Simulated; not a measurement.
## GaAs under biaxial strain, [111] free

How do the gap, the valleys and the masses of GaAs change in a film strained to its substrate, grown along [111]? The cell was relaxed beforehand at this level; its volume lies 0.6 % over that of the starting entry.

Main program and level: unnamed code; DFT r2SCAN, spin-orbit coupling, plane waves, PAW; PAW set soft_1.

Most raw output is cut from this account.

## (1) The starting structure

Symmetry: F-43m, No. 216, cubic system. Conventional cell: a = 5.665 Å, b = 5.665 Å, c = 5.665 Å, α = 90.00°, β = 90.00°, γ = 90.00°. Nearest to Ga lie 4 As at 2.45 Å. Nearest to As lie 4 Ga at 2.45 Å. Farther neighbours are not listed.

Coordinates:

```cif
data_structure
_symmetry_space_group_name_H-M 'F-43m'
_symmetry_Int_Tables_number 216
_cell_length_a 5.6650
_cell_length_b 5.6650
_cell_length_c 5.6650
_cell_angle_alpha 90.000
_cell_angle_beta 90.000
_cell_angle_gamma 90.000
_cell_volume 181.80
loop_
_atom_site_label
_atom_site_type_symbol
_atom_site_symmetry_multiplicity
_atom_site_Wyckoff_symbol
_atom_site_fract_x
_atom_site_fract_y
_atom_site_fract_z
_atom_site_occupancy
Ga1 Ga 4 a 0.00000 0.00000 0.00000 1
As1 As 4 c 0.25000 0.25000 0.25000 1
```

## (2) Tight relaxation

The runs that follow take small differences, which need a base closer to rest than an ordinary relaxation gives.

input.yaml reads:

```yaml
crystal:
  lattice:
    - [0.0, 2.8324762587, 2.8324762587]
    - [2.8324762587, 0.0, 2.8324762587]
    - [2.8324762587, 2.8324762587, 0.0]
  atoms:
    - { symbol: Ga, position: [0.0, 0.0, 0.0] }
    - { symbol: As, position: [0.75, 0.75, 0.75] }
kpoints:
  mp_grid: { grid: [6, 6, 6] }
hamiltonian:
  xc: r2scan
  pseudopotentials: { kind: paw_fr, paw: { folder: soft_1 } }
scf:
  occupations: { method: fixed }
output:
  forces: true
  stress: true
  eigenvalues: true
magnetization:
  noncollinear: true
  spin_orbit: true
relax:
  adjacent_minimum: "off"
  f_tol: 0.001
  max_steps: 60
  cell: { stress_tol: 0.01 }
```

Launch:

```sh
dft run input.yaml --threads 4 --pin off --max-ram 9216MiB --backend cpu --events-out ev --progress --plain --runs-dir out
```

The job ended after 46 s (4 threads of Intel Xeon at 2.50GHz (Skylake/Cascade Lake), shared host; peak memory 0.73 GiB).

Little changed from the start: no atom moved by 0.005 Å and no cell edge by 0.1 %.

This step gave:

| Item | Value |
| --- | --- |
| free energy | -8650.2755 eV |
| pressure | 0.001844 GPa |
| energy per atom | -4325.1378 eV |
| volume per atom | 22.72 Å³/atom |
| VBM k | 0, 0, 0 |
| CBM k | 0, 0, 0 |
| gap on the ground-state mesh | 0.8659 eV |
| direct gap on the ground-state mesh | 0.8659 eV |

## (3) Cell, strain +0 %

A single point: the atoms stay put, and the electrons are solved self-consistently.

The unstrained member of the series.

Edit input.yaml of step 2 so:

```diff
@@ -14,3 +14,3 @@
 scf:
-  occupations: { method: fixed }
+  occupations: { method: gaussian, width: 0.02 }
 output:
@@ -22,6 +22 @@
   spin_orbit: true
-relax:
-  adjacent_minimum: "off"
-  f_tol: 0.001
-  max_steps: 60
-  cell: { stress_tol: 0.01 }
```

Run time: 23 s. Hardware: 4 threads; peak memory 0.7 GiB; 32 s of CPU time.

The pressure is 0.00 GPa.

The run ends at a pressure of 0.00 GPa.

## (4) Band edges, strain +0 %

Central differences along 13 directions give the curvature at each extremum. Two step lengths are used, which the caption names.

input.yaml, the sections that differ from step 3:

```yaml
scf:
  occupations: { method: gaussian, width: 0.01 }
  n_extra_bands: 16
output:
  eigenvalues: true
  eigenstates:
    kpoints:
      - [0.0, 0.0, 0.0]
      - [0.0, 0.003606421, 0.003606421]
      - [0.003606421, 0.0, 0.003606421]
      - [0.003606421, 0.003606421, 0.0]
      - [0.002550125, 0.002550125, 0.005100249]
      - [-0.002550125, 0.002550125, 0.0]
      - [0.002550125, 0.005100249, 0.002550125]
      - [-0.002550125, 0.0, 0.002550125]
      [... 204 more points cut here ...]
checkpoint:
  read: start.run
  write: ck
  compress: false
  write_wavefunctions: false
  write_every: 100000
# crystal, kpoints, hamiltonian, magnetization: as in step 3
```

Wall time 66 s (4 threads); peak memory 0.93 GiB.

Principal masses from central differences at 0.008 and 0.03 1/Å; none where several bands meet, where no mass tensor could be fitted or where the gap at the point is too small for a parabola. Band extrema:

```csv
band,point,k1,k2,k3,valleys in the zone,degeneracy,E - E_VBM (eV),direct gap there (eV),m1 (m_e),m2 (m_e),m3 (m_e),DOS mass of one valley (m_e),conductivity mass (m_e),non-parabolicity (1/eV)
conduction,Γ,0,0,0,1,2,0.8659,0.8659,0.0501,0.0501,0.0501,0.0501,0.0501,1.2
conduction,L,0,0,-0.5,4,2,1.251,2.435,0.109,0.109,1.71,0.274,0.159,0.32
conduction,Γ-X,0,0.4245,0.4245,6,2,1.605,4.329,0.215,0.215,1.02,0.361,0.292,-
valence,Γ,0,0,0,1,4,0,0.8659,-,-,-,-,-,-
```

The gap is 0.866 eV.

## (5) Cell, strain -0.5 %

The strain in the plane is imposed. The free axis is adjusted in a few runs until its stress vanishes, with the ions relaxed where symmetry leaves them free; the last run is shown.

The cell differs from the one that the last finished run ended in (α 60.0 → 59.7°, β 60.0 → 59.7°, γ 60.0 → 59.7°; other edges change by under 0.2 %).

input.yaml, the sections that differ from step 4:

```yaml
crystal:
  lattice:
    - [0.0134310897, 2.8317449671, 2.8317449671]
    - [2.8317449671, 0.0134310897, 2.8317449671]
    - [2.8317449671, 2.8317449671, 0.0134310897]
  atoms:
    - { symbol: Ga, position: [0.0, 0.0, 0.0] }
    - { symbol: As, position: [0.75, 0.75, 0.75] }
scf:
  occupations: { method: gaussian, width: 0.02 }
output:
  forces: true
  stress: true
  eigenvalues: true
relax:
  adjacent_minimum: "off"
  f_tol: 0.001
  max_steps: 60
# kpoints, hamiltonian, magnetization: as in step 4
# checkpoint: removed
```

It took 75 s on 4 threads; peak memory 0.77 GiB; 3.3 min of CPU time.

Hardly anything moved in the relaxation; the energy changed by under 0.2 meV an atom.

With a free strain of +0.21 %, built into this cell, the stress on the free axis is gone.

## (6) Band edges, strain -0.5 %

input.yaml reads:

```yaml
crystal:
  lattice:
    - [0.0134310897, 2.8317449671, 2.8317449671]
    - [2.8317449671, 0.0134310897, 2.8317449671]
    - [2.8317449671, 2.8317449671, 0.0134310897]
  atoms:
    - { symbol: Ga, position: [-0.0003075945, -0.0003075945, -0.0003075945] }
    - { symbol: As, position: [0.7503075945, 0.7503075945, 0.7503075945] }
kpoints:
  mp_grid: { grid: [6, 6, 6] }
hamiltonian:
  xc: r2scan
  pseudopotentials: { kind: paw_fr, paw: { folder: soft_1 } }
scf:
  occupations: { method: gaussian, width: 0.01 }
  n_extra_bands: 16
output:
  eigenvalues: true
  eigenstates:
    kpoints:
      - [0.0, 0.0, 0.0]
      - [1.7101e-05, 0.00360549, 0.00360549]
      - [0.00360549, 1.7101e-05, 0.00360549]
      - [0.00360549, 0.00360549, 1.7101e-05]
      - [0.002561558, 0.002561558, 0.005098932]
      - [-0.002537374, 0.002537374, 0.0]
      - [0.002561558, 0.005098932, 0.002561558]
      - [-0.002537374, 0.0, 0.002537374]
      [... 204 more points cut here ...]
magnetization:
  noncollinear: true
  spin_orbit: true
checkpoint:
  read: start.run
  write: ck
  compress: false
  write_wavefunctions: false
  write_every: 100000
```

Wall time 81 s (4 threads); peak memory 0.93 GiB.

Principal masses from central differences at 0.008 and 0.03 1/Å; none where several bands meet, where no mass tensor could be fitted or where the gap at the point is too small for a parabola; none for the valence maximum, since another band lies close below it and the curvature changes within a few kT or between the two step lengths. Band extrema:

```csv
band,point,k1,k2,k3,valleys in the zone,degeneracy,E - E_VBM (eV),direct gap there (eV),m1 (m_e),m2 (m_e),m3 (m_e),DOS mass of one valley (m_e),conductivity mass (m_e),non-parabolicity (1/eV)
conduction,Γ,0,0,0,1,2,0.9085,0.9085,0.0522,0.0536,0.0536,0.0531,0.0531,1.1
conduction,L,0,0.5,0,3,2,1.231,2.458,0.109,0.11,1.7,0.273,0.159,0.39
conduction,L,0.5,0.5,0.5,1,2,1.329,2.509,0.11,0.11,1.73,0.276,0.16,0.39
valence,Γ,0,0,0,1,2,0,0.9085,-,-,-,-,-,-
```

The gap is 0.908 eV, +43 meV against the first member of the series.

## (7) Cell, strain +0.5 %

The cell differs from the one that the last finished run ended in (α 59.7 → 60.3°, β 59.7 → 60.3°, γ 59.7 → 60.3°; other edges change by under 0.2 %).

input.yaml, the sections that differ from step 6:

```yaml
crystal:
  lattice:
    - [-0.0134310897, 2.8332075503, 2.8332075503]
    - [2.8332075503, -0.0134310897, 2.8332075503]
    - [2.8332075503, 2.8332075503, -0.0134310897]
  atoms:
    - { symbol: Ga, position: [0.0, 0.0, 0.0] }
    - { symbol: As, position: [0.75, 0.75, 0.75] }
scf:
  occupations: { method: gaussian, width: 0.02 }
output:
  forces: true
  stress: true
  eigenvalues: true
relax:
  adjacent_minimum: "off"
  f_tol: 0.001
  max_steps: 60
# kpoints, hamiltonian, magnetization: as in step 6
# checkpoint: removed
```

Elapsed: 1.8 min, on 4 threads; peak memory 0.78 GiB.

Hardly anything moved in the relaxation; the energy changed by under 0.2 meV an atom.

With a free strain of -0.21 %, built into this cell, the stress on the free axis is gone.

## (8) Band edges, strain +0.5 %

input.yaml reads:

```yaml
crystal:
  lattice:
    - [-0.0134310897, 2.8332075503, 2.8332075503]
    - [2.8332075503, -0.0134310897, 2.8332075503]
    - [2.8332075503, 2.8332075503, -0.0134310897]
  atoms:
    - { symbol: Ga, position: [0.0002991108, 0.0002991108, 0.0002991108] }
    - { symbol: As, position: [0.7497008892, 0.7497008892, 0.7497008892] }
kpoints:
  mp_grid: { grid: [6, 6, 6] }
hamiltonian:
  xc: r2scan
  pseudopotentials: { kind: paw_fr, paw: { folder: soft_1 } }
scf:
  occupations: { method: gaussian, width: 0.01 }
  n_extra_bands: 16
output:
  eigenvalues: true
  eigenstates:
    kpoints:
      - [0.0, 0.0, 0.0]
      - [-1.7101e-05, 0.003607352, 0.003607352]
      - [0.003607352, -1.7101e-05, 0.003607352]
      - [0.003607352, 0.003607352, -1.7101e-05]
      - [0.002538691, 0.002538691, 0.005101566]
      - [-0.002562875, 0.002562875, 0.0]
      - [0.002538691, 0.005101566, 0.002538691]
      - [-0.002562875, 0.0, 0.002562875]
      [... 204 more points cut here ...]
magnetization:
  noncollinear: true
  spin_orbit: true
checkpoint:
  read: start.run
  write: ck
  compress: false
  write_wavefunctions: false
  write_every: 100000
```

Wall time 76 s (4 threads); peak memory 0.94 GiB; 3.8 min of CPU time.

Principal masses from central differences at 0.008 and 0.03 1/Å; none where several bands meet, where no mass tensor could be fitted or where the gap at the point is too small for a parabola; none for the valence maximum, since another band lies close below it and the curvature changes within a few kT or between the two step lengths. Band extrema:

```csv
band,point,k1,k2,k3,valleys in the zone,degeneracy,E - E_VBM (eV),direct gap there (eV),m1 (m_e),m2 (m_e),m3 (m_e),DOS mass of one valley (m_e),conductivity mass (m_e),non-parabolicity (1/eV)
conduction,Γ,0,0,0,1,2,0.7826,0.7826,0.0469,0.0469,0.0477,0.0472,0.0472,1.2
conduction,L,0,0.5,0,3,2,1.231,2.41,0.108,0.11,1.71,0.273,0.158,0.4
conduction,L,0.5,0.5,0.5,1,2,1.137,2.363,0.108,0.108,1.68,0.27,0.157,0.41
valence,Γ,0,0,0,1,2,0,0.7826,-,-,-,-,-,-
```

The gap is 0.783 eV, -83 meV against the first member of the series.

## (9) Cell, strain -1 %

The cell differs from the one that the last finished run ended in (α 60.3 → 59.4°, β 60.3 → 59.4°, γ 60.3 → 59.4°; other edges change by under 0.2 %).

input.yaml, the sections that differ from step 8:

```yaml
crystal:
  lattice:
    - [0.0268621795, 2.8310136756, 2.8310136756]
    - [2.8310136756, 0.0268621795, 2.8310136756]
    - [2.8310136756, 2.8310136756, 0.0268621795]
  atoms:
    - { symbol: Ga, position: [0.0, 0.0, 0.0] }
    - { symbol: As, position: [0.75, 0.75, 0.75] }
scf:
  occupations: { method: gaussian, width: 0.02 }
output:
  forces: true
  stress: true
  eigenvalues: true
relax:
  adjacent_minimum: "off"
  f_tol: 0.001
  max_steps: 60
# kpoints, hamiltonian, magnetization: as in step 8
# checkpoint: removed
```

It took 1.7 min on 4 threads; peak memory 0.77 GiB.

The steps of the relaxation:

```csv
step,energy less that of the first step (eV),largest force component (eV/Å)
1,0.0000,0.0666
2,-0.0007,0.0135
3,-0.0007,0.0001
4,-0.0007,0.0002
```

Forces are held to the 6 operations that the run works with; a distortion that breaks them can't arise in this run.

Final coordinates:

```xyz
2
Lattice="0.0269 2.8310 2.8310 2.8310 0.0269 2.8310 2.8310 2.8310 0.0269" Properties=species:S:1:pos:R:3 pbc="T T T"
Ga   -0.0036   -0.0036   -0.0036
As    4.2702    4.2702    4.2702
```

With a free strain of +0.42 %, built into this cell, the stress on the free axis is gone.

## (10) Band edges, strain -1 %

input.yaml reads:

```yaml
crystal:
  lattice:
    - [0.0268621795, 2.8310136756, 2.8310136756]
    - [2.8310136756, 0.0268621795, 2.8310136756]
    - [2.8310136756, 2.8310136756, 0.0268621795]
  atoms:
    - { symbol: Ga, position: [-0.0006242861, -0.0006242861, -0.0006242861] }
    - { symbol: As, position: [0.7506242861, 0.7506242861, 0.7506242861] }
kpoints:
  mp_grid: { grid: [6, 6, 6] }
hamiltonian:
  xc: r2scan
  pseudopotentials: { kind: paw_fr, paw: { folder: soft_1 } }
scf:
  occupations: { method: gaussian, width: 0.01 }
  n_extra_bands: 16
output:
  eigenvalues: true
  eigenstates:
    kpoints:
      - [0.0, 0.0, 0.0]
      - [3.4202e-05, 0.003604559, 0.003604559]
      - [0.003604559, 3.4202e-05, 0.003604559]
      - [0.003604559, 0.003604559, 3.4202e-05]
      - [0.002572992, 0.002572992, 0.005097616]
      - [-0.002524623, 0.002524623, 0.0]
      - [0.002572992, 0.005097616, 0.002572992]
      - [-0.002524623, 0.0, 0.002524623]
      [... 204 more points cut here ...]
magnetization:
  noncollinear: true
  spin_orbit: true
checkpoint:
  read: start.run
  write: ck
  compress: false
  write_wavefunctions: false
  write_every: 100000
```

Wall time 78 s (4 threads); peak memory 0.93 GiB; 4.3 min of CPU time.

Principal masses from central differences at 0.008 and 0.03 1/Å; none where several bands meet, where no mass tensor could be fitted or where the gap at the point is too small for a parabola; none for the valence maximum, since another band lies close below it and the curvature changes within a few kT or between the two step lengths. Band extrema:

```csv
band,point,k1,k2,k3,valleys in the zone,degeneracy,E - E_VBM (eV),direct gap there (eV),m1 (m_e),m2 (m_e),m3 (m_e),DOS mass of one valley (m_e),conductivity mass (m_e),non-parabolicity (1/eV)
conduction,Γ,0,0,0,1,2,0.9462,0.9462,0.0536,0.0571,0.0571,0.0559,0.0559,1.1
conduction,L,0,0.5,0,3,2,1.209,2.478,0.108,0.112,1.71,0.274,0.16,0.3
conduction,L,0.5,0.5,0.5,1,2,1.408,2.583,0.111,0.111,1.75,0.279,0.162,0.39
valence,Γ,0,0,0,1,2,0,0.9462,-,-,-,-,-,-
```

The gap is 0.946 eV, +80 meV against the first member of the series.

## (11) Cell, strain +1 %

The cell differs from the one that the last finished run ended in (α 59.4 → 60.6°, β 59.4 → 60.6°, γ 59.4 → 60.6°; other edges change by under 0.2 %).

input.yaml, the sections that differ from step 10:

```yaml
crystal:
  lattice:
    - [-0.0268621795, 2.8339388418, 2.8339388418]
    - [2.8339388418, -0.0268621795, 2.8339388418]
    - [2.8339388418, 2.8339388418, -0.0268621795]
  atoms:
    - { symbol: Ga, position: [0.0, 0.0, 0.0] }
    - { symbol: As, position: [0.75, 0.75, 0.75] }
scf:
  occupations: { method: gaussian, width: 0.02 }
output:
  forces: true
  stress: true
  eigenvalues: true
relax:
  adjacent_minimum: "off"
  f_tol: 0.001
  max_steps: 60
# kpoints, hamiltonian, magnetization: as in step 10
# checkpoint: removed
```

Run time: 90 s. Hardware: 4 threads; peak memory 0.78 GiB; 4.1 min of CPU time.

With a free strain of -0.42 %, built into this cell, the stress on the free axis is gone.

## (12) Band edges, strain +1 %

input.yaml reads:

```yaml
crystal:
  lattice:
    - [-0.0268621795, 2.8339388418, 2.8339388418]
    - [2.8339388418, -0.0268621795, 2.8339388418]
    - [2.8339388418, 2.8339388418, -0.0268621795]
  atoms:
    - { symbol: Ga, position: [0.0005904137, 0.0005904137, 0.0005904137] }
    - { symbol: As, position: [0.7494095863, 0.7494095863, 0.7494095863] }
kpoints:
  mp_grid: { grid: [6, 6, 6] }
hamiltonian:
  xc: r2scan
  pseudopotentials: { kind: paw_fr, paw: { folder: soft_1 } }
scf:
  occupations: { method: gaussian, width: 0.01 }
  n_extra_bands: 16
output:
  eigenvalues: true
  eigenstates:
    kpoints:
      - [0.0, 0.0, 0.0]
      - [-3.4202e-05, 0.003608283, 0.003608283]
      - [0.003608283, -3.4202e-05, 0.003608283]
      - [0.003608283, 0.003608283, -3.4202e-05]
      - [0.002527257, 0.002527257, 0.005102883]
      - [-0.002575626, 0.002575626, 0.0]
      - [0.002527257, 0.005102883, 0.002527257]
      - [-0.002575626, 0.0, 0.002575626]
      [... 204 more points cut here ...]
magnetization:
  noncollinear: true
  spin_orbit: true
checkpoint:
  read: start.run
  write: ck
  compress: false
  write_wavefunctions: false
  write_every: 100000
```

Wall time 86 s (4 threads); peak memory 0.95 GiB; 4.5 min of CPU time.

Principal masses from central differences at 0.008 and 0.03 1/Å; none where several bands meet, where no mass tensor could be fitted or where the gap at the point is too small for a parabola; none for the valence maximum, since another band lies close below it and the curvature changes within a few kT or between the two step lengths. Band extrema:

```csv
band,point,k1,k2,k3,valleys in the zone,degeneracy,E - E_VBM (eV),direct gap there (eV),m1 (m_e),m2 (m_e),m3 (m_e),DOS mass of one valley (m_e),conductivity mass (m_e),non-parabolicity (1/eV)
conduction,Γ,0,0,0,1,2,0.6976,0.6976,0.0438,0.0438,0.0447,0.0441,0.0441,1.3
conduction,L,0,0.5,0,3,2,1.21,2.382,0.107,0.11,1.72,0.273,0.158,0.39
conduction,L,0.5,0.5,0.5,1,2,1.025,2.293,0.107,0.107,1.66,0.267,0.156,0.42
valence,Γ,0,0,0,1,2,0,0.6976,-,-,-,-,-,-
```

The gap is 0.698 eV, -168 meV against the first member of the series.

## (13) Cell, strain -1.5 %

The cell differs from the one that the last finished run ended in (α 60.6 → 59.0°, β 60.6 → 59.0°, γ 60.6 → 59.0°; other edges change by under 0.2 %).

input.yaml, the sections that differ from step 12:

```yaml
crystal:
  lattice:
    - [0.040681579, 2.8306706938, 2.8306706938]
    - [2.8306706938, 0.040681579, 2.8306706938]
    - [2.8306706938, 2.8306706938, 0.040681579]
  atoms:
    - { symbol: Ga, position: [0.0, 0.0, 0.0] }
    - { symbol: As, position: [0.75, 0.75, 0.75] }
scf:
  occupations: { method: gaussian, width: 0.02 }
output:
  forces: true
  stress: true
  eigenvalues: true
relax:
  adjacent_minimum: "off"
  f_tol: 0.001
  max_steps: 60
# kpoints, hamiltonian, magnetization: as in step 12
# checkpoint: removed
```

The job ended after 1.7 min (4 threads; peak memory 0.77 GiB; 3.8 min of CPU time).

With a free strain of +0.65 %, built into this cell, the stress on the free axis is gone.

(Continued in part 2 of 2.)

[Launcher and loader lines and one remark on files are left out of these logs.]

[Logs are printed without paths, hosts, clocks, repeated set-up lines and the standing remarks that a program may print on its own settings, such as how far it seeks lower states.]

[Hosts, paths, dates, database ids (printed as entryN), source tags and the programs' standing remarks are cut or masked in the printed files.]
